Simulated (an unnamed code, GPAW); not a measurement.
# Accuracy in the optics of ZrF (model structure), part 2 of 2

How far do the settings move the optical read-outs of ZrF (model structure)? The cell was made here by substitution or stacking, whether or not such a phase is known. The cell is first relaxed with the unnamed code.

GPAW 26.7.0; DFT, RPBE, plane-wave PAW (GPAW data sets), scalar-relativistic, RPA, optical limit.

So far. Step 3 (Ground state): There are states at the Fermi level within the smearing, so the occupations stay smeared and the carriers get a Drude term. Step 7 (Carrier damping, 0.01 eV): The strongest peak stays at 3.26 eV.

## (8) Another setting tried

In this try the input is made faulty on purpose, to show what that does.

df.py

```python
from gpaw.response.df import DielectricFunction

df = DielectricFunction('full.gpw', frequencies={'type': 'nonlinear', 'domega0': 0.03, 'omega2': 8},
                        ecut=30,
                        eta=0.1,
                        nbands=60,
                        rate=0.05,
                        txt='df.txt')
for direction in ['z']:
    df.get_dielectric_function(xc='RPA', direction=direction, filename=f'df_{direction}.csv')
```

Command:

```
> OMP_NUM_THREADS=1 python df.py
```

Numbers of over 12 decimals in the logs are rounded to 6 here.

What it wrote:

```text
Using integrator: PointIntegrator
NonLinearFrequencyDescriptor(from 0.000 to 71.584 eV, 508 points)
Nonperiodic BCs:  [False False  True]
Using integrator: PointIntegrator
NonLinearFrequencyDescriptor(from 0.000 to 71.584 eV, 508 points)
Nonperiodic BCs:  [False False  True]
Using integrator: PointIntegrator

Calculating chi0 body with:
    Ground state adapter containing:
    Number of spins: 1
    Number of kpoints: 900
    Number of irreducible kpoints: 91
    Number of completely occupied states: 18
    Number of partially occupied states: 21

    Linear response parametrization:
    q_c: [0.0, 0.0, 0.0]
    Number of frequency points: 508
    Planewave cutoff: 30.0
    Number of bands: 60
    Number of planewaves: 99
    Broadening (eta): 0.1

Integrating chi0 body.

Symmetries of q_c:
    Direct symmetries (Uq -> q): 12
    Indirect symmetries (TUq -> q): 0
In total 12 allowed symmetries.

91 groups of equivalent kpoints. 89.888889% reduction.

Integral kind: spectral function

Calculating chi0 optical extensions with:
    Ground state adapter containing:
    Number of spins: 1
    Number of kpoints: 900
    Number of irreducible kpoints: 91
    Number of completely occupied states: 18
    Number of partially occupied states: 21

    Linear response parametrization:
    Number of frequency points: 508
    Planewave cutoff: 30.0
    Number of bands: 60
    Number of planewaves: 99
    Broadening (eta): 0.1
Integrating chi0 head and wings.

Symmetries of q_c:
    Direct symmetries (Uq -> q): 12
    Indirect symmetries (TUq -> q): 0
In total 12 allowed symmetries.

91 groups of equivalent kpoints. 89.888889% reduction.

Integral kind: spectral function wings

Calculating drude chi0 with:
    Number of frequency points:508
    Plasma frequency decay rate: 0.05 eV

    Ground state adapter containing:
    Number of spins: 1
    Number of kpoints: 900
    Number of irreducible kpoints: 91
    Number of completely occupied states: 18
    Number of partially occupied states: 21

Symmetries of q_c:
    Direct symmetries (Uq -> q): 12
    Indirect symmetries (TUq -> q): 0
In total 12 allowed symmetries.

91 groups of equivalent kpoints. 89.888889% reduction.

Integral kind: intraband
Plasma frequency:
[[0.77+0.j 0.  +0.j 0.  -0.j]
 [0.  +0.j 0.77+0.j 0.  +0.j]
 [0.  -0.j 0.  +0.j 0.01+0.j]]
```

The run finished. A setting was moved off its sound value on purpose, so it serves as a test and not as the result.

The fault put into the input: no Coulomb truncation for a sheet.

The cure is to go back to the base run's input.

## (9) Tetrahedron sum

Another way to do the sum over the zone.

df.py

```python
from gpaw.response.df import DielectricFunction

df = DielectricFunction('full.gpw', frequencies={'type': 'nonlinear', 'domega0': 0.03, 'omega2': 8},
                        ecut=30,
                        eta=0.1,
                        nbands=60,
                        truncation='2D',
                        integrationmode='tetrahedron integration',
                        rate=0.05,
                        txt='df.txt')
for direction in ['x']:
    df.get_polarizability(xc='RPA', direction=direction, filename=f'df_{direction}.csv')
```

Command:

```
> OMP_NUM_THREADS=1 python df.py
```

What it wrote:

```text
Using integrator: TetrahedronIntegrator
NonLinearFrequencyDescriptor(from 0.000 to 71.584 eV, 508 points)
Nonperiodic BCs:  [False False  True]
Using integrator: TetrahedronIntegrator
NonLinearFrequencyDescriptor(from 0.000 to 71.584 eV, 508 points)
Nonperiodic BCs:  [False False  True]
Using integrator: TetrahedronIntegrator

Calculating chi0 body with:
    Ground state adapter containing:
    Number of spins: 1
    Number of kpoints: 900
    Number of irreducible kpoints: 91
    Number of completely occupied states: 18
    Number of partially occupied states: 21

[...]
In total 12 allowed symmetries.

91 groups of equivalent kpoints. 89.888889% reduction.

Calculating drude chi0 with:
    Number of frequency points:508
    Plasma frequency decay rate: 0.05 eV

    Ground state adapter containing:
    Number of spins: 1
    Number of kpoints: 900
    Number of irreducible kpoints: 91
    Number of completely occupied states: 18
    Number of partially occupied states: 21

Symmetries of q_c:
    Direct symmetries (Uq -> q): 12
    Indirect symmetries (TUq -> q): 0
In total 12 allowed symmetries.

91 groups of equivalent kpoints. 89.888889% reduction.

Plasma frequency:
[[0.68-0.j 0.  -0.j 0.  +0.j]
 [0.  +0.j 0.68+0.j 0.  -0.j]
 [0.  +0.j 0.  +0.j 0.  +0.j]]
```

Numbers from this step:

```
strongest absorbance peak : 3.250 eV
peak absorbance           : 19.11 %
```

The tetrahedron sum gives smoother curves; where it departs from the point sum, at least one of the two isn't converged on this mesh.

The absorbance of the free sheet has structure finer than the step of the table below, so its rows give means over 0.5 eV, whole bins alone (the curve runs from 0.305 to 16.5 eV). Peaks (eV: height): base run 3.26: 19.6, 5.32: 11.1, 6.76: 7.23, 10.45: 10.8; tetrahedron sum 3.26: 19.1, 5.32: 10.8, 6.76: 7.48, 10.45: 11.1.

The runs together. The absorbance of the free sheet by photon energy; means over each step:

```csv
photon energy (eV),base run (%),tetrahedron sum (%)
1.0,3.62,3.71
1.5,4.54,4.68
2.0,5.00,5.08
2.5,6.77,6.91
3.0,13.6,13.5
3.5,13.1,12.6
4.0,7.68,7.75
4.5,6.65,6.58
5.0,7.38,7.18
5.5,9.49,9.50
6.0,6.95,6.99
6.5,5.19,5.17
7.0,5.81,6.31
7.5,4.62,4.80
8.0,5.40,5.39
8.5,5.19,5.23
9.0,6.60,6.46
9.5,7.07,6.97
10.0,10.1,9.97
10.5,10.3,10.5
11.0,8.57,8.43
11.5,8.39,8.25
12.0,6.37,6.39
12.5,4.58,4.64
13.0,4.18,4.25
13.5,3.85,3.84
14.0,3.63,3.62
14.5,3.17,3.19
15.0,3.13,3.08
15.5,3.37,3.25
16.0,3.98,3.93
```

The strongest peak goes from 3.26 to 3.25 eV.

## (10) Result

Missteps, static runs and runs along another axis are left out of this table.

Results by setting:

```csv
no.,run,strongest absorbance peak (eV)
1,"dielectric function, RPA",3.259
2,"carrier damping, 0.01 eV",3.259
3,tetrahedron sum,3.250
```

## (11) What came out

| Item | Value |
| --- | --- |
| strongest absorbance peak | 3.26 eV |
| peak absorbance | 19.6 % |

In the base run the highest peak of the absorbance, the carriers’ rise at the lowest energies apart, is 19.6 % of normally incident light, at 3.26 eV (E ∥ x, up to 17 eV). The carriers' damping of 0.05 eV is typed, not computed; it shapes the response at the lowest energies. The run has no spin polarisation; magnetic order or correlation, untested here, could change the spectrum. The sum runs over mesh points, so small or evenly spaced maxima can still be ripples of the mesh. The curves end at 17 eV, about where the summed bands run out. GPAW gives the polarisability directly, with the Coulomb interaction cut off across the sheet. In this version of GPAW the matrix elements of the optical limit are incomplete, which can lower ε − 1 by up to a tenth where first-row anions or d states rule, and shift it by more in d metals. GPAW's carrier term has the form −ωp²/(ω + i·rate)², which damps like twice the rate and fails at low energy, so the curves leave the lowest energies out.

[Machine, clock and banner lines and Python warnings are left out of the logs.]

[Logs are printed without paths, hosts, clocks, repeated set-up lines and the standing remarks that a program may print on its own settings, such as how far it seeks lower states.]

[Hosts, paths, dates, database ids (printed as entryN), source tags and the programs' standing remarks are cut or masked in the printed files.]
